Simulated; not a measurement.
# MnO (Manganosite): exchange against the Hubbard U, a fit and a prediction

How does one exchange coupling of MnO (Manganosite) follow the Hubbard U? One row of the series is withheld as a test of the fit.

Method: PBE with U = 3.2 eV on Mn d; plane-wave spin-polarised DFT, collinear, default PAW files, exchange couplings from one run's states.

In doubt: couplings from runs with rigid moments are approximate, which bears on exchange couplings and what follows from them.

### 1. Set-up

Symmetry: Fm-3m, No. 225, cubic system. Conventional cell: a = 4.446 Å, b = 4.446 Å, c = 4.446 Å, α = 90.00°, β = 90.00°, γ = 90.00°. Nearest to Mn lie 6 O at 2.22 Å. Nearest to O lie 6 Mn at 2.22 Å. Farther neighbours and most contacts between anions are not listed.

### 2. The reference run

Contents of input.yaml:

```yaml
crystal:
  lattice:
    - [0.0, 2.223, 2.223]
    - [2.223, 0.0, 2.223]
    - [4.446, 4.446, 0.0]
  atoms:
    - { symbol: Mn, position: [0.0, 0.0, 0.0], spin: 4.2 }
    - { symbol: Mn, position: [0.0, 0.0, 0.5], spin: -4.2 }
    - { symbol: O, position: [0.5, 0.5, 0.25] }
    - { symbol: O, position: [0.5, 0.5, 0.75] }
magnetization:
  spin_polarized: true
kpoints:
  mp_grid: { grid: [10, 10, 5] }
  band_path:
    path:
      - [0.0, 0.0, 0.0]
      - [0.0, 0.0, -0.5]
      - [0.3125, 0.625, 0.125]
      - [0.3125, 0.6875, 0.5]
      - [0.5, 0.5, 0.5]
      - [0.0, 0.0, 0.0]
      - [0.34375, 0.6875, 0.6875]
    npoints: 11
hamiltonian:
  xc: pbe
  hubbard: { sites: [{ species: Mn, l: d, u_eff: 3.2 }] }
scf:
  occupations: { method: fermi_dirac, width: 0.02 }
  lower_state_search: "off"
output:
  write_bands: true
  eigenstates:
    nscf_kmesh: { grid: [14, 14, 7] }
    top_band: c42
    exchange_couplings: { magnetic: [{ species: Mn }], moments: rigid }
checkpoint:
  read: ground.run
```

Launch:

```console
$ dft run input.yaml --threads 2 --pin off --max-ram 5120MiB --backend cpu --events-out ev --progress --plain --runs-dir out
```

Numbers of over 12 decimals in the logs are rounded to 6 here.

What it wrote:

```text
[...]
k-point 1 ↑: bands = [... 17 lower, 9.8176, 9.8337, 11.5519, 11.5519, 14.2316, 16.0405, 16.2531, 16.2531, ... 6 higher]
  k-point 2 ↑: bands = [... 17 lower, 9.4632, 9.7038, 11.8732, 11.8732, 15.3976, 15.8626, 16.2200, 16.2200, ... 6 higher]
  k-point 57 ↓: bands = [... 17 lower, 9.8237, 10.1095, 11.1626, 11.5541, 16.3291, 16.4468, 16.7227, 17.0918, ... 6 higher]
Occupation matrices written to <dir>
[key lines of the parts left out:]
SCF converged after 2 iterations
Magnetization: 0.0000 μB (21.0000 up, 21.0000 down)
Free energy (F): -8931.433890 eV
Fermi energy:    12.734822 eV
```

It took 43 s on 2 threads of Arm Neoverse V2, shared host; peak memory 0.79 GiB.

The state is antiferromagnetic, the couplings are taken by the formula for rigid moments, and E = −Σ J_ij e_i·e_j over ordered pairs of unit vectors. The series follows the Mn–Mn pairs at 3.14 Å that are the strongest in this run (other pairs at that distance have -4.20 to -4.20 meV and are not followed). The other runs read the same saved state with another U_eff and converge it again.

### 3. The series

| U (eV) | J (meV) | mean-field temperature (K) | largest moment (μB) | cheapest rotation on the mesh | gap |
| --- | --- | --- | --- | --- | --- |
| 0 | -7.263 | 360 | 4.06 | negative | open |
| 1.6 | -5.539 | 261 | 4.15 | not negative | open |
| 2.8 | ? | ? | ? | ? | ? |
| 3.2 | -4.334 | 191 | 4.21 | not negative | open |
| 4 | -3.881 | 162 | 4.24 | not negative | open |
| 5.2 | -3.337 | 124 | 4.27 | not negative | open |
| 6.4 | -2.917 | 93.9 | 4.29 | not negative | open |

The cheapest rotation is the lowest energy of a small turn of the moments; a negative one marks a state that is not the lowest by its couplings. Wanted: J at U = 2.8 eV.

### 4. The fit

As a first guess: antiferromagnetic exchange by virtual hops, direct or through an anion, goes as t²/(U + Δ) in its simplest form, with a hopping t and an offset Δ that U does not change. Then 1/|J| is a straight line in U: 1/|J| = a + b U.

| x = U | y = 1/\|J\| | x − x̄ | y − ȳ | fit |
| --- | --- | --- | --- | --- |
| 0 | 0.1377 | -3.4 | -0.104 | 0.1321 |
| 1.6 | 0.1805 | -1.80 | -0.0610 | 0.1836 |
| 3.2 | 0.2307 | -0.200 | -0.0108 | 0.2351 |
| 4 | 0.2577 | 0.600 | 0.0161 | 0.2608 |
| 5.2 | 0.2997 | 1.80 | 0.0582 | 0.2995 |
| 6.4 | 0.3428 | 3.00 | 0.101 | 0.3381 |

With x̄ = 3.4 and ȳ = 0.2415, least squares gives b = Σ(x − x̄)(y − ȳ)/Σ(x − x̄)² = 0.03219 and a = ȳ − b x̄ = 0.1321. At x = 2.8 the line gives y = 0.2222, so J = -4.50 meV.

### 5. Summary of results

```json
{
  "J predicted by the fit": "-4.50 meV",
  "J of the withheld run": "-4.59 meV",
  "mean-field temperature of the withheld run": "207 K",
  "largest moment of the withheld run": "4.20 μB",
  "its cheapest rotation and gap": "not negative, open"
}
```

What this shows: The fit predicts -4.50 meV, and the withheld run gave -4.59 meV: a miss of 2.0 %. The line holds the rows used within 5 % of J. No offset Δ is read from this fit. In 2 of the 7 runs the program gave no Tyablikov temperature (state not lowest and mean unsettled). At 0 and 1.6 another pair is stronger than the one followed. Where the cheapest rotation is negative the state is not the lowest by its own couplings, or nearly so, and the mean-field temperature can be that of another order; the fit is made on J alone.

**Limits.** Couplings at rigid moments can miss size and sign. Temperatures are mean-field values for classical spins, which lie above the model's own transition. Against total energies, these couplings put the other orders at 34 meV («antiferro q=(0,1/2,1/2) +−», self-consistent 28) and 105 meV («ferro +», self-consistent 90) a magnetic atom above «antiferro q=(0,0,1/2) +−» (free energies at a smearing of 0.02 eV; pairs out to 9.4 Å, the last 1 Å of which moves the sums by up to 0.10 meV; q in fractions of the reciprocal vectors of the smallest cell). The cell is a database entry; whether it is the phase that this substance takes at low temperature was not checked, so the results belong to this structure alone. Left out of this account: 5 Monte Carlo runs that failed a check (kept pairs that miss the full mean field or do not join the spins in all directions, a cold end out of equilibrium, or a doubtful anisotropy). The program's own search for lower states was off in the run that this rests on.

[Logs and program files are shortened in this print: banners, set-up blocks, solver, clock and traceback lines can be left out without a mark of their own.]

[Logs are printed without paths, hosts, clocks, repeated set-up lines and the standing remarks that a program may print on its own settings, such as how far it seeks lower states.]

[Hosts, paths, dates, database ids (printed as entryN), source tags and the programs' standing remarks are cut or masked in the printed files.]

[Where a cell is said to come from a database of computed structures, the database is the Materials Project.]
